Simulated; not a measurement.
## EuH2O2 (model structure): what the settings do to the optical spectrum

Settings are changed, step by step, from a base run on EuH2O2 (model structure). The structure is a model built here, which may or may not match a known phase.

Program: an electronic-structure code. Level of theory: DFT, PBE+U, plane-wave PAW, default files, scalar-relativistic, independent-particle optical response without local fields. Results are calculated unless marked as measured.

### Step 1. Starting point

The cell holds 5 atoms: 1 Eu, 2 O and 2 H. Its edges and angles: a = 3.781 Å, b = 3.781 Å, c = 32.668 Å, α = 90.0°, β = 90.0°, γ = 120.0°. All Ca replaced by Eu in a single layer of CaH2O2. Vacuum lies along c. The height across the vacuum is the one that the program set for its solve, not the one typed.

### Step 2. Relaxation

Spectra hang on bond lengths, so the cell is first brought to its minimum.

This step: DFT, PBE+U, plane-wave PAW, default files, scalar-relativistic, relaxation.

input.yaml

```yaml
crystal:
  lattice:
    - [3.78106, 0.0, 0.0]
    - [-1.89053, 3.27449401, 0.0]
    - [0.0, 0.0, 20.208727]
  atoms:
    - { symbol: Eu, position: [0.66666667, 0.33333333, 0.5], spin: 7.0 }
    - { symbol: O, position: [0.0, 0.0, 0.5599339] }
    - { symbol: O, position: [0.33333333, 0.66666667, 0.4400661] }
    - { symbol: H, position: [0.0, 0.0, 0.60970386] }
    - { symbol: H, position: [0.33333333, 0.66666667, 0.39029614] }
  periodic: [true, true, false]
magnetization:
  spin_polarized: true
kpoints:
  mp_grid: { grid: [8, 8, 1] }
scf:
  occupations: { method: fermi_dirac, width: 0.05 }
hamiltonian:
  xc: pbe
  pseudopotentials: { kind: paw }
  hubbard: [{ species: Eu, l: f, u_eff: 6 }]
output:
  forces: true
  stress: true
relax:
  f_tol: 0.02
  max_steps: 50
  cell: {}
```

Run with:

```bash
dft run input.yaml --threads 4 --pin off --max-ram 8192MiB --backend cpu --events-out ev --progress --plain --runs-dir out
```

Numbers of over 12 decimals in the logs are rounded to 6 here.

Log:

```text
[...]
- [3.916618, 0, 0]
    - [-1.958309, 3.391890, 0]
    - [0, 0, 32.667901]
  atoms:
    - { symbol: Eu, position: [0.666667, 0.333333, 0.309306] }
    - { symbol: O, position: [-5.5511151231257815e-17, -1.480297360652338e-17, 0.345798] }
    - { symbol: O, position: [0.333333, 0.666667, 0.272813] }
    - { symbol: H, position: [-5.5511151231257815e-17, -1.4802973606523374e-17, 0.375423] }
    - { symbol: H, position: [0.333333, 0.666667, 0.243188] }
[key lines of the parts left out:]
SCF converged after 8 iterations
Magnetization: 7.0000 μB (19.0000 up, 12.0000 down)
Free energy (F): -9936.746988 eV
Fermi energy:    -1.980207 eV
P = ½ c Tr σ = 0.0171 N/m
```

The job ended after 37 s (4 threads of Intel Xeon Platinum 8488C (Sapphire Rapids), shared host; peak memory 1 GiB).

With the open boundary the program solves in a cell lengthened to 32.7 Å along the normal; volumes below are of that cell.

The steps of the relaxation:

```csv
step,energy less that of the first step (eV),largest force component (eV/Å),volume (Å³)
1,0.0000,1.8853,404.46
2,-0.0874,0.5328,421.72
3,-0.0986,0.3484,435.19
4,-0.1080,0.0169,430.06
5*,-0.1281,0.0194,430.06
6,-0.1274,0.0274,432.76
7,-0.1269,0.0101,433.98
8*,-0.1293,0.0095,433.98
8*,-0.1293,0.0095,433.98
```

Relaxation steps marked * repeat the geometry before them on a plane-wave basis chosen anew for their cell, so energy and pressure can jump there.

Forces are held to the 12 operations that the run works with; a distortion that breaks them can't arise in this run.

```csv
cell as run,before,after,change
a (Å),3.781,3.917,+3.6 %
b (Å),3.781,3.917,+3.6 %
```

The atoms that moved most (Å, along periodic axes as changes of fractional coordinates times the final cell, across vacuum about the mean position):

```csv
atom,dx,dy,dz,length
H4,0.000,0.000,-0.057,0.057
H5,0.000,0.000,0.057,0.057
O2,0.000,0.000,-0.019,0.019
O3,0.000,0.000,0.019,0.019
```

The relaxed structure:

```cif
data_structure
_symmetry_space_group_name_H-M 'P 1'
_symmetry_Int_Tables_number 1
_cell_length_a 3.9166
_cell_length_b 3.9166
_cell_length_c 32.6679
_cell_angle_alpha 90.000
_cell_angle_beta 90.000
_cell_angle_gamma 120.000
_cell_volume 433.98
loop_
_atom_site_label
_atom_site_type_symbol
_atom_site_fract_x
_atom_site_fract_y
_atom_site_fract_z
_atom_site_occupancy
Eu1 Eu 0.66667 0.33333 0.30931 1
O2 O 0.00000 0.00000 0.34580 1
O3 O 0.33333 0.66667 0.27281 1
H4 H 0.00000 0.00000 0.37542 1
H5 H 0.33333 0.66667 0.24319 1
```

The relaxation ends with a largest force component of 0.0095 eV/Å.

### Step 3. Spectrum

With the density converged, the vertical transitions are summed over the zone.

This step: DFT, PBE+U, plane-wave PAW, default files, scalar-relativistic, independent-particle optical response without local fields.

input.yaml, the sections that differ from step 2:

```yaml
crystal:
  lattice:
    - [3.9166177126, 0.0, 0.0]
    - [-1.9583088563, 3.391890436, 0.0]
    - [0.0, 0.0, 19.32]
  atoms:
    - { symbol: Eu, position: [0.6666666667, 0.3333333333, 0.5], spin: 7.0 }
    - { symbol: O, position: [0.0, 0.0, 0.5617052501] }
    - { symbol: O, position: [0.3333333333, 0.6666666667, 0.4382947499] }
    - { symbol: H, position: [0.0, 0.0, 0.6117977587] }
    - { symbol: H, position: [0.3333333333, 0.6666666667, 0.3882022413] }
scf:
  occupations: { method: gaussian, width: 0.02 }
output:
  optics:
    e_range: [0, 15]
    de: 0.05
    sigma: 0.05
    nscf_kmesh: { grid: [12, 12, 1] }
    bands: { spectra_wanted_up_to: 15 }
# magnetization, kpoints, hamiltonian: as in step 2
# relax: removed
```

Log:

```text
[...]
Crystal: 5 atoms, lattice volume = 256.661 Å³
Basis set: ecut = 420 eV, 5057 PW (Γ)
Bands: 29, of which v1, the nominal top of the filled ones, is band 16 counted from 1 (15 counted from 0)
[...]
k-points: 10 of 64
[...]
SCF 1 converged in 9 iterations: F = -9936.747205 eV  dr2 = 6.10e-13
[...]
SCF converged after 16 iterations (7 of them in the search for the orbital order of the open f shells)
Magnetization: 7.0000 μB (19.0000 up, 12.0000 down)
[...]
Free energy (F): -9936.747205 eV
[...]
Fermi energy:    0.281818 eV
[...]
(head of the table of spectra)
# eps_inf(xx yy zz) = 1.586106 1.586106 1.521457
# eps_inf_bands = all
# eps_inf_summed_bands(xx yy zz) = 1.554064 1.554064 1.495231
# eps_inf_completed(xx yy zz) = 1.586106 1.586106 1.521457
# k_sum = mesh_cells
# eps2_relative_error = 0.0019
# eps_inf_relative_error = 0.0050
# f_sum_n_eff(xx yy zz) = 15.954769 15.954769 17.771123 of n_electrons = 31.000000
# f_sum_n_eff_momentum_only(xx yy zz) = 19.060651 19.060651 20.867352
# n_bands = 77
# n_bands_set_by = photon_energy
# valid_up_to_ev = 19.645035
# evaluated_top_ev = 62.600000
# all_electron_strengths = true
# band_completion = completed
# lanczos_steps = 8
# wanted_up_to_ev = 15.000000
# change_inside_cells = 0.0007 (estimated)
```

Wall time 39 s (4 threads); peak memory 1.6 GiB; 2.3 min of CPU time.

Numbers from this step:

```
magnetization                                         : 7 μB
absolute magnetization                                : 7.100 μB
site moments                                          : 6.769, -0.01095, -0.01095, 3.14e-4, 3.14e-4 μB
static polarisability along x                         : 0.9011 Å
onset (0.5 % absorbance, or the direct gap if higher) : 3.572 eV
strongest absorbance peak                             : 11.25 eV
peak absorbance                                       : 9.597 %
least direct gap on the mesh                          : 1.234 eV
bands summed                                          : 77
spectra valid up to                                   : 19.65 eV
program's estimate of the k-sum error in Im epsilon   : 0.19 %
electrons in the f-sum                                : 15.95
```

The absorbance of the free sheet, E ∥ x or y has structure finer than the step of the table below, so its rows give means over 0.5 eV, whole bins alone (the curve runs from 0 to 15 eV). Peaks (eV: height): 7.95: 6.20, 10.50: 6.78, 11.25: 9.59, 11.70: 8.51, 12.05: 6.16, 12.80: 4.47, 14.75: 3.82.

Table of absorbance of the free sheet, E ∥ x or y by photon energy; means over each step:

```csv
photon energy (eV),"absorbance of the free sheet, E ∥ x or y (%)"
0.5,0
1.0,0.00697
1.5,0.0808
2.0,0.0696
2.5,0.0996
3.0,0.114
3.5,0.420
4.0,2.03
4.5,2.20
5.0,1.84
5.5,1.64
6.0,1.49
6.5,2.29
7.0,3.61
7.5,4.26
8.0,5.30
8.5,3.78
9.0,3.26
9.5,3.71
10.0,4.91
10.5,5.82
11.0,7.85
11.5,7.48
12.0,5.48
12.5,3.47
13.0,3.61
13.5,3.15
14.0,2.86
14.5,3.19
```

### Step 4. Spin-orbit coupling

Does spin-orbit coupling matter here? It needs spinor wave functions, so it costs several times more.

This step: DFT, PBE+U, plane-wave PAW, default files, with spin-orbit coupling, independent-particle optical response without local fields.

input.yaml, the sections that differ from step 3:

```yaml
crystal:
  lattice:
    - [3.9166177126, 0.0, 0.0]
    - [-1.9583088563, 3.391890436, 0.0]
    - [0.0, 0.0, 19.32]
  atoms:
    - { symbol: Eu, position: [0.6666666667, 0.3333333333, 0.5], spin: 7.0, spin_axis: [0.0, 0.0, 1.0] }
    - { symbol: O, position: [0.0, 0.0, 0.5617052501] }
    - { symbol: O, position: [0.3333333333, 0.6666666667, 0.4382947499] }
    - { symbol: H, position: [0.0, 0.0, 0.6117977587] }
    - { symbol: H, position: [0.3333333333, 0.6666666667, 0.3882022413] }
magnetization:
  noncollinear: true
  spin_orbit: true
hamiltonian:
  xc: pbe
  pseudopotentials: { kind: paw_fr }
  hubbard: [{ species: Eu, l: f, u_eff: 6 }]
# kpoints, scf, output: as in step 3
```

Log:

```text
Warning: scf.convergence.dr2_threshold = 1e-7 eV is looser than 1e-11 eV, the default for `output.optics` on PAW and all-electron files: empty levels that such a close leaves unsettled move lines of the spectra; set scf.convergence.dr2_threshold to the tightest value that every SCF of the run reaches
[...]
Crystal: 5 atoms, lattice volume = 256.661 Å³
Basis set: ecut = 420 eV, 5057 PW (Γ)
Bands: 42, of which v1, the nominal top of the filled ones, is band 31 counted from 1 (30 counted from 0)
[...]
k-points: 10 of 64 (time reversal used)
[...]
SCF converged after 17 iterations
Magnetization: |M| = 6.9589 μB,  M = (+0.0000, +0.0000, +6.9589) μB
[...]
Free energy (F): -9945.977856 eV
[...]
Fermi energy:    0.387782 eV
[...]
Bands: 46, of which v1, the nominal top of the filled ones, is band 31 counted from 1 (30 counted from 0)
[...]
SCF 2 converged in 3 iterations: F = -9945.977856 eV  dr2 = 4.00e-9
[...]
SCF converged after 20 iterations (17 of them on 42 bands)
Magnetization: |M| = 6.9589 μB,  M = (+0.0000, +0.0000, +6.9589) μB
[...]
Free energy (F): -9945.977856 eV
[...]
Fermi energy:    0.388006 eV
[...]
(head of the table of spectra)
# eps_inf(xx yy zz) = 1.592706 1.592706 1.525193
# eps_inf_bands = all
# eps_inf_summed_bands(xx yy zz) = 1.557983 1.557983 1.496903
# eps_inf_completed(xx yy zz) = 1.592706 1.592706 1.525193
# k_sum = mesh_cells
# eps2_relative_error = 0.0016
# eps_inf_relative_error = 0.0051
# f_sum_n_eff(xx yy zz) = 15.617405 15.617405 17.515100 of n_electrons = 31.000000
# f_sum_n_eff_momentum_only(xx yy zz) = 18.752118 18.752118 20.610796
# n_bands = 146
# n_bands_set_by = photon_energy
# valid_up_to_ev = 18.522606
# evaluated_top_ev = 61.300000
# all_electron_strengths = true
# band_completion = completed
# lanczos_steps = 8
# wanted_up_to_ev = 15.000000
# change_inside_cells = 0.0006 (estimated)
```

Wall time 2.9 min (4 threads); peak memory 3.2 GiB; 11 min of CPU time.

This step gave:

| Property | Result |
| --- | --- |
| magnetization | 6.959 μB |
| absolute magnetization | 7.058 μB |
| static polarisability along x | 0.9112 Å |
| onset (0.5 % absorbance, or the direct gap if higher) | 3.337 eV |
| peak absorbance | 9.507 % |
| least direct gap on the mesh | 1.017 eV |
| bands summed | 146 |
| spectra valid up to | 18.52 eV |
| program's estimate of the k-sum error in Im epsilon | 0.16 % |
| electrons in the f-sum | 15.62 |

The absorbance of the free sheet has structure finer than the step of the table below, so its rows give means over 0.5 eV, whole bins alone (the curve runs from 0 to 15 eV). Peaks (eV: height): base run 7.95: 6.20, 10.50: 6.78, 11.25: 9.59, 11.70: 8.51, 12.05: 6.16, 12.80: 4.47, 14.75: 3.82; spin-orbit coupling 7.95: 5.83, 11.25: 9.51, 11.75: 8.00, 14.75: 3.78.

The runs together. Absorbance of the free sheet against photon energy; means over each step:

```csv
photon energy (eV),base run (%),spin-orbit coupling (%)
0.5,0,0
1.0,0.00697,0.0232
1.5,0.0808,0.0707
2.0,0.0696,0.0786
2.5,0.0996,0.101
3.0,0.114,0.123
3.5,0.420,0.574
4.0,2.03,2.03
4.5,2.20,2.15
5.0,1.84,1.76
5.5,1.64,1.64
6.0,1.49,1.51
6.5,2.29,2.27
7.0,3.61,3.66
7.5,4.26,4.46
8.0,5.30,5.20
8.5,3.78,3.57
9.0,3.26,3.28
9.5,3.71,3.73
10.0,4.91,4.89
10.5,5.82,5.81
11.0,7.85,7.77
11.5,7.48,7.53
12.0,5.48,5.51
12.5,3.47,3.60
13.0,3.61,3.56
13.5,3.15,3.15
14.0,2.86,2.88
14.5,3.19,3.20
```

The static polarisability goes from 0.901 to 0.911 Å, the least direct gap goes from 1.23 to 1.02 eV, the onset goes from 3.57 to 3.34 eV and the strongest peak stays at 11.2 eV, at 4.4 times the base run's time.

### Step 5. Coarser mesh, 9×9×1

The spectrum is a sum over the zone, so the mesh is the first thing to converge.

This step: DFT, PBE+U, plane-wave PAW, default files, scalar-relativistic, independent-particle optical response without local fields.

input.yaml

```yaml
crystal:
  lattice:
    - [3.9166177126, 0.0, 0.0]
    - [-1.9583088563, 3.391890436, 0.0]
    - [0.0, 0.0, 19.32]
  atoms:
    - { symbol: Eu, position: [0.6666666667, 0.3333333333, 0.5], spin: 7.0 }
    - { symbol: O, position: [0.0, 0.0, 0.5617052501] }
    - { symbol: O, position: [0.3333333333, 0.6666666667, 0.4382947499] }
    - { symbol: H, position: [0.0, 0.0, 0.6117977587] }
    - { symbol: H, position: [0.3333333333, 0.6666666667, 0.3882022413] }
magnetization:
  spin_polarized: true
kpoints:
  mp_grid: { grid: [8, 8, 1] }
scf:
  occupations: { method: gaussian, width: 0.02 }
hamiltonian:
  xc: pbe
  pseudopotentials: { kind: paw }
  hubbard: [{ species: Eu, l: f, u_eff: 6 }]
output:
  optics:
    e_range: [0, 15]
    de: 0.05
    sigma: 0.05
    nscf_kmesh: { grid: [9, 9, 1] }
    bands: { spectra_wanted_up_to: 15 }
```

Log:

```text
[...]
Crystal: 5 atoms, lattice volume = 256.661 Å³
Basis set: ecut = 420 eV, 5057 PW (Γ)
Bands: 29, of which v1, the nominal top of the filled ones, is band 16 counted from 1 (15 counted from 0)
[...]
k-points: 10 of 64
[...]
SCF 1 converged in 9 iterations: F = -9936.747205 eV  dr2 = 6.10e-13
[...]
SCF converged after 16 iterations (7 of them in the search for the orbital order of the open f shells)
Magnetization: 7.0000 μB (19.0000 up, 12.0000 down)
[...]
Free energy (F): -9936.747205 eV
[...]
Fermi energy:    0.281818 eV
[...]
(head of the table of spectra)
# eps_inf(xx yy zz) = 1.586442 1.586442 1.521661
# eps_inf_bands = all
# eps_inf_summed_bands(xx yy zz) = 1.554280 1.554280 1.495344
# eps_inf_completed(xx yy zz) = 1.586442 1.586442 1.521661
# k_sum = mesh_cells
# eps2_relative_error = 0.0016
# eps_inf_relative_error = 0.0052
# f_sum_n_eff(xx yy zz) = 15.959222 15.959222 17.773930 of n_electrons = 31.000000
# f_sum_n_eff_momentum_only(xx yy zz) = 19.062606 19.062606 20.867080
# n_bands = 77
# n_bands_set_by = photon_energy
# valid_up_to_ev = 19.644744
# evaluated_top_ev = 62.600000
# all_electron_strengths = true
# band_completion = completed
# lanczos_steps = 8
# wanted_up_to_ev = 15.000000
# change_inside_cells = 0.0008 (estimated)
```

Run time: 35 s. Hardware: 4 threads; peak memory 1.3 GiB.

This step gave:

* magnetization: 7 μB
* absolute magnetization: 7.100 μB
* static polarisability along x: 0.9016 Å
* onset (0.5 % absorbance, or the direct gap if higher): 3.572 eV
* peak absorbance: 9.605 %
* least direct gap on the mesh: 1.234 eV
* bands summed: 77
* spectra valid up to: 19.64 eV
* electrons in the f-sum: 15.96

The absorbance of the free sheet has structure finer than the step of the table below, so its rows give means over 0.5 eV, whole bins alone (the curve runs from 0 to 15 eV). Peaks (eV: height): base run 7.95: 6.20, 10.50: 6.78, 11.25: 9.59, 11.70: 8.51, 12.05: 6.16, 12.80: 4.47, 14.75: 3.82; coarser mesh, 9×9×1 7.95: 6.20, 10.50: 6.80, 11.25: 9.60, 11.70: 8.51, 12.05: 6.16, 12.80: 4.46, 14.75: 3.84.

The runs together. Absorbance of the free sheet against photon energy; means over each step:

```csv
photon energy (eV),base run (%),"coarser mesh, 9×9×1 (%)"
0.5,0,0
1.0,0.00697,0.00699
1.5,0.0808,0.0808
2.0,0.0696,0.0696
2.5,0.0996,0.0997
3.0,0.114,0.114
3.5,0.420,0.420
4.0,2.03,2.03
4.5,2.20,2.20
5.0,1.84,1.84
5.5,1.64,1.64
6.0,1.49,1.49
6.5,2.29,2.29
7.0,3.61,3.61
7.5,4.26,4.26
8.0,5.30,5.30
8.5,3.78,3.78
9.0,3.26,3.26
9.5,3.71,3.70
10.0,4.91,4.92
10.5,5.82,5.81
11.0,7.85,7.85
11.5,7.48,7.48
12.0,5.48,5.48
12.5,3.47,3.47
13.0,3.61,3.61
13.5,3.15,3.15
14.0,2.86,2.86
14.5,3.19,3.19
```

The static polarisability hardly moves (0.9011 to 0.9016 Å), the least direct gap stays at 1.23 eV, the onset stays at 3.57 eV and the strongest peak stays at 11.2 eV, at about the same cost.

### Step 6. Cost and result

Times are for 4 threads of Intel Xeon Platinum 8488C (Sapphire Rapids), shared host. Results by setting:

```csv
no.,run,least direct gap on the mesh (eV),"onset (0.5 % absorbance, or the direct gap if higher) (eV)",static polarisability along x (Å),strongest absorbance peak (eV),time,memory (GiB)
1,spectrum,1.234,3.572,0.9011,11.25,39 s,1.6
2,spin-orbit coupling,1.017,3.337,0.9112,11.25,2.9 min,3.2
3,"coarser mesh, 9×9×1",1.234,3.572,0.9016,11.25,35 s,1.3
```

### Step 7. Outcome

| Item | Value |
| --- | --- |
| static polarisability along x | 0.901 Å |
| onset (0.5 % absorbance, or the direct gap if higher) | 3.57 eV |
| strongest absorbance peak | 11.2 eV |
| peak absorbance | 9.60 % |

In words: The static polarisability moves most in “spin-orbit coupling” (+1 %). It changes by under 1 % in “coarser mesh, 9×9×1”. The absorbance passes 0.5 % only at 3.57 eV, 2.34 eV above the least direct gap: the lowest transitions are weak or forbidden for this polarisation, or few states take part. Across the runs of step 6 the least direct gap on the mesh runs from 1.02 eV (spin-orbit coupling) to 1.23 eV (spectrum), while the wall time spans a factor of 4.9. Excitons and phonon-assisted transitions are missing, and so are local fields. In the base run ε includes the program's bounded estimate of what the bands above those summed add. Spin-orbit coupling is left out of the base run although heavy atoms are present. The magnetic state comes from one start and need not be the lowest. In the base run the cell is 19.3 Å high, and the in-plane polarisability is (ε − 1) times that height over 4π; a run in another cell uses its own height.

[Logs are printed without paths, hosts, clocks, repeated set-up lines and the standing remarks that a program may print on its own settings, such as how far it seeks lower states.]

[Hosts, paths, dates, database ids (printed as entryN), source tags and the programs' standing remarks are cut or masked in the printed files.]
